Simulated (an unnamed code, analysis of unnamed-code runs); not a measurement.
# Formation energy and levels of the self-interstitial Mg_i (7-fold void) in MgB2C2 (Pnnm)

Charge states of Mg_i (7-fold void) in MgB2C2 (Pnnm), set against the band edges. Model: a cell of 60 host atoms with 1 Mg put in.

Calculated with the unnamed code; place-levels on PBEsol runs: charge-transition levels and formation energies with image-charge correction and potential alignment at the atomic sites; PAW set soft_1.

## (1) The structure

The cell holds 61 atoms: 13 Mg, 24 B and 24 C. Cell: a = 8.528 Å, b = 8.528 Å, c = 8.298 Å, α = 90.0°, β = 90.0°, γ = 65.6°. It derives from MgB2C2 (space group Pnnm). Nearest the centre at fractional (0.770, 0.185, 0.168): Mg61 at 0.00 Å, C15 at 2.12 Å, B32 at 2.12 Å, C13 at 2.12 Å, B6 at 2.12 Å, B12 at 2.13 Å, C38 at 2.25 Å, C18 at 2.26 Å.

The host's dielectric constants go in as inputs: (10.49, 6.47, 9.36) for the electrons alone, (15.97, 10.30, 13.23) with the ions, from a response run on this crystal (DFPT, PBEsol) at that run's own cell.

The cell's shortest repeat is 8.3 Å.

## (2) The runs of each charge state

Levels follow from differences of total energies between charge states, each relaxed by itself.

Each atom starts 0.05 Å or so off its site in a random direction: a symmetric start keeps its symmetry, and would miss off-centre moves and Jahn–Teller distortions. Forces are taken at the zone centre alone. The cell holds 1 electron fewer than the neutral one, with a uniform background that keeps it neutral on the whole. The electron count is odd, so at least one spin is unpaired; this run locks the moment at 1 μB.

The sampling was tested on the host first: at the k-points planned (1x1x1 Gamma-centred) its energy lies -0.011 eV an atom from the dense-mesh value, under the bound of 0.02 eV set for this test; that bounds the host's error, not the defect's.

One of the inputs; charge, spin and start change from state to state.

qp1_M1.relax_smeared/input.yaml reads:

```yaml
crystal:
  lattice:
    - [4.61713647, 7.17054466, 0.0]
    - [-4.61713647, 7.17054466, 0.0]
    - [0.0, 0.0, 8.29776874]
  atoms:
    - { symbol: Mg, position: [0.0, 0.5, 0.16666667] }
    - { symbol: Mg, position: [0.5, 0.0, 0.16666667] }
    - { symbol: Mg, position: [0.0, 0.0, 0.0] }
    - { symbol: Mg, position: [0.5, 0.5, 0.0] }
[... 1 atom line left out ...]
    - { symbol: B, position: [0.80686821, 0.92273103, 0.16666667] }
    - { symbol: B, position: [0.19313179, 0.07726897, 0.16666667] }
    - { symbol: B, position: [0.69313179, 0.57726897, 0.16666667] }
[... 1 atom line left out ...]
    - { symbol: B, position: [0.92273103, 0.30686821, 0.0] }
[... 1 atom line left out ...]
    - { symbol: B, position: [0.57726897, 0.19313179, 0.0] }
    - { symbol: C, position: [0.002565, 0.21825059, 0.16666667] }
[... 1 atom line left out ...]
    - { symbol: C, position: [0.497435, 0.28174941, 0.16666667] }
    - { symbol: C, position: [0.997435, 0.78174941, 0.16666667] }
[... 1 atom line left out ...]
    - { symbol: C, position: [0.71825059, 0.002565, 0.0] }
[... 1 atom line left out ...]
    - { symbol: C, position: [0.78174941, 0.497435, 0.0] }
[... 2 atom lines left out ...]
    - { symbol: Mg, position: [0.0, 0.0, 0.33333333] }
    - { symbol: Mg, position: [0.5, 0.5, 0.33333333] }
[... 5 atom lines left out ...]
    - { symbol: B, position: [0.92273103, 0.30686821, 0.33333333] }
[... 1 atom line left out ...]
    - { symbol: B, position: [0.57726897, 0.19313179, 0.33333333] }
[... 5 atom lines left out ...]
    - { symbol: C, position: [0.71825059, 0.002565, 0.33333333] }
[... 1 atom line left out ...]
    - { symbol: C, position: [0.78174941, 0.497435, 0.33333333] }
[... 20 atom lines left out ...]
    - { symbol: Mg, position: [0.769781, 0.184633, 0.167734] }
  host:
    repeats: [1, 1, 3]
    atoms:
      - { symbol: Mg, position: [0.0, 0.5, 0.5] }
      - { symbol: Mg, position: [0.5, 0.0, 0.5] }
      # ... 18 more atoms of the perfect host
total_charge: 1
basis:
  ecutwfc: 420
  xc_grid: 2
hamiltonian:
  xc: pbesol
  pseudopotentials: { kind: paw, paw: { folder: soft_1 }, xc_functional: pbe }
kpoints:
  mp_grid: { grid: [1, 1, 1] }
magnetization:
  spin_polarized: true
  initial_magnetization: 1
  spin_locking: { lock_magnetization: hard }
scf:
  occupations: { method: fermi_dirac, width: 0.01 }
  max_iter: 100
output:
  forces: true
  charged_corrections:
    epsilon: [10.49, 6.47, 9.36]
    static_epsilon: [15.97, 10.3, 13.23]
    defect_position: [0.769781, 0.184633, 0.167734]
relax:
  f_tol: 0.01
  max_steps: 80
  random_displacement: { amplitude: 0.05, seed: 2139 }
checkpoint:
  write: "../qp1_M1.relax_smeared.run"
  compress: false
  write_wavefunctions: true
  write_every: 100000
```

Run with:

```
dft run input.yaml --threads 4 --pin off --max-ram 7536MiB --backend cpu --events-out ev --progress --plain --runs-dir out
```

The run of this state that the levels use, under PBEsol:

qp1_M1.point/input.yaml reads:

```yaml
crystal:
  checkpoint: "../qp1_M1.relax_smeared.run"
  host: checkpoint
total_charge: 1
basis:
  ecutwfc: 420
  xc_grid: 2
hamiltonian:
  xc: pbesol
  pseudopotentials: { kind: paw, paw: { folder: soft_1 }, xc_functional: pbe }
kpoints:
  mp_grid: { grid: [1, 1, 1] }
magnetization:
  spin_polarized: true
  initial_magnetization: 1
  spin_locking: { lock_magnetization: hard }
scf:
  occupations: { method: fermi_dirac, width: 0.01 }
  max_iter: 100
output:
  forces: true
  eigenvalues: true
  charged_corrections:
    epsilon: [10.49, 6.47, 9.36]
    static_epsilon: [15.97, 10.3, 13.23]
    defect_position: [0.769781, 0.184633, 0.167734]
  eigenstates: { localisation: true }
  populations: true
  efg: {}
checkpoint:
  read: "../qp1_M1.relax_smeared.run"
  write: "../qp1_M1.point.run"
  compress: false
  write_wavefunctions: false
  write_every: 100000
```

Relaxations under PBEsol at the zone centre alone; times on 4 threads of Arm Neoverse V2, shared host:

```tsv
charge	moment (μB)	occupations	outcome	steps	largest displacement against the far atoms (Å)	time
0	0	fermi-dirac	converged	7	0.51	17 s
+1	1	fermi-dirac	converged	17	0.52	78 s
0	2	fermi-dirac	converged	6	0.51	26 s
```

Single points under PBEsol at the zone centre alone; times on 4 threads of Arm Neoverse V2, shared host:

```tsv
charge	moment (μB)	occupations	outcome	time
0	0	fermi-dirac	converged	2.2 s
+1	1	fermi-dirac	converged	8.3 s
0	2	fermi-dirac	converged	8.8 s
```

Distances (Å) from Mg61 to the nearest atoms after relaxation with PBEsol:

```tsv
charge	moment (μB)	1.	2.	3.	4.	5.	6.
0	0	C 2.13	C 2.13	B 2.28	B 2.28	B 2.28	B 2.28
0	2	C 2.14	C 2.14	B 2.29	B 2.29	B 2.29	B 2.29
+1	1	C 2.17	C 2.17	B 2.30	B 2.31	B 2.31	B 2.31
```

## (3) Placing the levels, PBEsol

A charged cell interacts with its images and the background, and its potential has another zero than the host's. place-levels removes the first by a point-charge model, screened by the static dielectric constant since the ions have relaxed around the charge, and the second by comparing potentials at atoms far from the defect.

The host is a run of the defect-free crystal in the same cutoffs, grids and k-points, so that basis and sampling errors cancel in part in the differences. Its band edges come from a run of the primitive cell that searches the zone for them. The host is run in a cell of 20 atoms on a matching mesh. Chemical potentials are energies per atom of Mg (hcp), run with the same functional and cutoff.

levels.point.yaml reads:

```yaml
host:
  run: host.point.run
  levels_from: { run: edges.point.run }
states: [q0.point.run, qp1_M1.point.run, q0_M2.point.run]
geometry_from:
  q0.point.run: q0.relax_smeared.run
  qp1_M1.point.run: qp1_M1.relax_smeared.run
  q0_M2.point.run: q0_M2.relax_smeared.run
  host.point.run: host.relax.run
chemical_potentials:
  Mg:
    energy: -1912.054729
    dataset: "<sha256 of the dataset>"
epsilon: [10.49, 6.47, 9.36]
static_epsilon: [15.97, 10.3, 13.23]
vertical:
  - { from: qp1_M1.point.run, to: qp1_M1.point_neutral.run }
```

Run with:

```
dft place-levels levels.point.yaml -- --threads 4 --pin off --max-ram 7536MiB
```

Numbers of over 12 decimals in the logs are rounded to 6 here.

Log:

```text
[... repeated set-up lines and file paths are left out, and long positions are rounded to six places ...]
(+1/0) 0.948 eV above the valence edge, 0.306 eV under the conduction edge
formation energy of charge +1: +0.832 eV with the Fermi level at the valence edge
formation energy of charge 0: +1.780 eV with the Fermi level at the valence edge
vertical +1 to 0: no energy, since no alignment is typed
  the change from vertical[0].from (qp1_M1.point.run) to vertical[0].to (qp1_M1.point_neutral.run): by its potential at epsilon [10.49, 6.47, 9.36] it stands at 0.751 0.249 0.168, with an rms radius of about 4.9 Å (3.2 3.3 1.7 Å across the planes of the [...]
  edges by pbesol of host.levels_from (edges.point.run), its mesh sampled to repeats of 27.66 Å (the valence edge +0.052 eV and the conduction edge -0.169 eV from those of the host's own run), gap 1.254 eV; the host is sampled to repeats of 8.30 Å
  the defect's cells are sampled to repeats of 8.30 Å, like sampling
  charge +1: -34457.7442 eV with its correction of +0.544 eV, at epsilon [15.97, 10.3, 13.23], aligned at sites: +0.3501 eV, mean over 32 atomic sites at or beyond 4.15 Å from the defect at [0.7698, 0.1846, 0.1677], with +0.000000 for the charge's moments and [...]
  charge 0: +0.000 eV for its dipole among its images, +0.000 omitted
  charge 0: states[0] (q0.point.run) stands 0.062 eV higher, with a moment of 0.00 μB against 2.00
  states[0] (q0.point.run): levels filled in part (TS 0.002 eV): its energy is of no whole electron's
  of states[1] (qp1_M1.point.run): it parts from the run at its places by a charge that spreads by about 3.3 Å along one vector (1.3 Å or more is wide), by its potential at epsilon [10.49, 6.47, 9.36], taken for that of held ions (one typed too small widens [...]
  of states[2] (q0_M2.point.run): its only k-point is the zone centre, where a defect's energies can be off by tenths of an eV or more: see "From the zone centre to a mesh" in the quickstart; [...]
  of states[0] (q0.point.run): its only k-point is the zone centre, where a defect's energies can be off by tenths of an eV or more: see "From the zone centre to a mesh" in the quickstart; [...]
  of vertical[0].from (qp1_M1.point.run): its only k-point is the zone centre, where a defect's energies can be off by tenths of an eV or more: see "From the zone centre to a mesh" in the quickstart; [...]
  vertical[0].to (qp1_M1.point_neutral.run): levels filled in part (TS 0.011 eV): its energy is of no whole electron's
  of vertical[0].to (qp1_M1.point_neutral.run): its only k-point is the zone centre, where a defect's energies can be off by tenths of an eV or more: see "From the zone centre to a mesh" in the quickstart; [...]
```

Run time: 0.22 s. Hardware: 4 threads of Arm Neoverse V2, shared host.

Levels between the charges placed, in eV above the valence top:

```tsv
	gap (eV)	(+1/0)
PBEsol	1.25	0.95
```

Corrections by state:

```tsv
charge	moment (μB)	image terms and alignment (eV)	band filling (eV)	ε used	over the lowest of its charge, as the program ranks them, band filling apart (eV)
+1	1.0	0.544	-	principal values (10.30, 13.23, 15.97)	0.000
0	2.0	0.000	-	-	0.000
0	0.0	0.000	-	-	0.062
```

The charged structures listed were also run neutral, and place-levels reads from each pair, by the potential or the spins, how wide the charge is by which they differ; that can be the carrier of either run.

```tsv
charge	rms radius (Å)	spread where it is widest against the cell (Å)	wide from (Å)	reading
+1	4.9	3.28	1.34	wide
```

The neutral runs of these pairs need not share the spin of the lowest neutral state, and very wide values only mean spread over the cell.

From the program's caveats on the states, each cut to its opening words:

- charge +1 (1 μB): it parts from the run at its places by a charge that spreads by about 3.3 Å along one vector (1.3 Å or more is wide), by its potential at epsilon [10.49, 6.47, [...]
- charge +1 (1 μB), 0 (2 μB), 0: its only k-point is the zone centre, where a defect's energies can be off by tenths of an eV or more
- charge +1 (1 μB): its displacements don't fall off away from the defect: farther atoms stand 0.086 Å off the host's places
- charge 0 (2 μB): its displacements don't fall off away from the defect: farther atoms stand 0.094 Å off the host's places
- charge 0: its displacements don't fall off away from the defect: farther atoms stand 0.099 Å off the host's places

Chemical potentials of the elements' reference phases, run alike. Formation energy by charge state (elemental references; gap 1.25 eV):

```tsv
charge	at valence top (eV)	at conduction bottom (eV)	correction included (eV)
+1	0.83	2.09	0.54
0	1.78	1.78	0.00
```

```json
{"Fermi level (eV)": "0.00", "lowest formation energy (eV)": "0.83"}
{"Fermi level (eV)": "0.11", "lowest formation energy (eV)": "0.95"}
{"Fermi level (eV)": "0.23", "lowest formation energy (eV)": "1.06"}
{"Fermi level (eV)": "0.34", "lowest formation energy (eV)": "1.17"}
{"Fermi level (eV)": "0.46", "lowest formation energy (eV)": "1.29"}
{"Fermi level (eV)": "0.57", "lowest formation energy (eV)": "1.40"}
{"Fermi level (eV)": "0.68", "lowest formation energy (eV)": "1.52"}
{"Fermi level (eV)": "0.80", "lowest formation energy (eV)": "1.63"}
{"Fermi level (eV)": "0.91", "lowest formation energy (eV)": "1.74"}
{"Fermi level (eV)": "1.03", "lowest formation energy (eV)": "1.78"}
{"Fermi level (eV)": "1.14", "lowest formation energy (eV)": "1.78"}
{"Fermi level (eV)": "1.25", "lowest formation energy (eV)": "1.78"}
```

## (4) Results

| Item | Value |
| --- | --- |
| gap of the host | 1.25 eV (PBEsol) |
| level (plus 1/0) | 0.95 eV above the valence top |
| lowest of the charges placed, just above the valence top (0.02 eV) | +1 |
| lowest of the charges placed, just below the conduction bottom (0.02 eV) | 0 |
| lowest formation energy at mid-gap of the charges run, elemental references | 1.46 eV |

What this shows: Of the charges placed (0 and +1), the lowest changes at 0.95 eV (+1/0) above the valence top, in a gap of 1.25 eV. (+1/0) lies nearer to a band edge than the share of the finite-size correction in it (0.54 eV), and that correction holds for a localised charge alone. Charges above +1 and below 0 were not placed, so these runs say nothing of levels that involve them. States placed: +1 at 1 μB; 0 at 2 μB and 0 μB. Other spin states or structures, where not listed, weren't placed. Keep in mind: sampling at the zone centre alone can move energies of charged and open-shell states by tenths of an eV or more in cells of this size; the images are only 8.3 Å apart; PBEsol makes the gap too small and tends to spread out bound carriers.

[Logs are printed without paths, hosts, clocks, repeated set-up lines and the standing remarks that a program may print on its own settings, such as how far it seeks lower states.]

[Hosts, paths, dates, database ids (printed as entryN), source tags and the programs' standing remarks are cut or masked in the printed files.]

[Where a table of states has a column of steps, it counts the stored structures, which are thinned; the runs took as many ionic steps or more.]

[A defect's name tells the site on which it was built; relaxed atoms can leave that site.]

[For some hosts the program warned that the k-mesh of the response run may be too coarse for force constants and the static dielectric constant; such warnings are not shown here.]
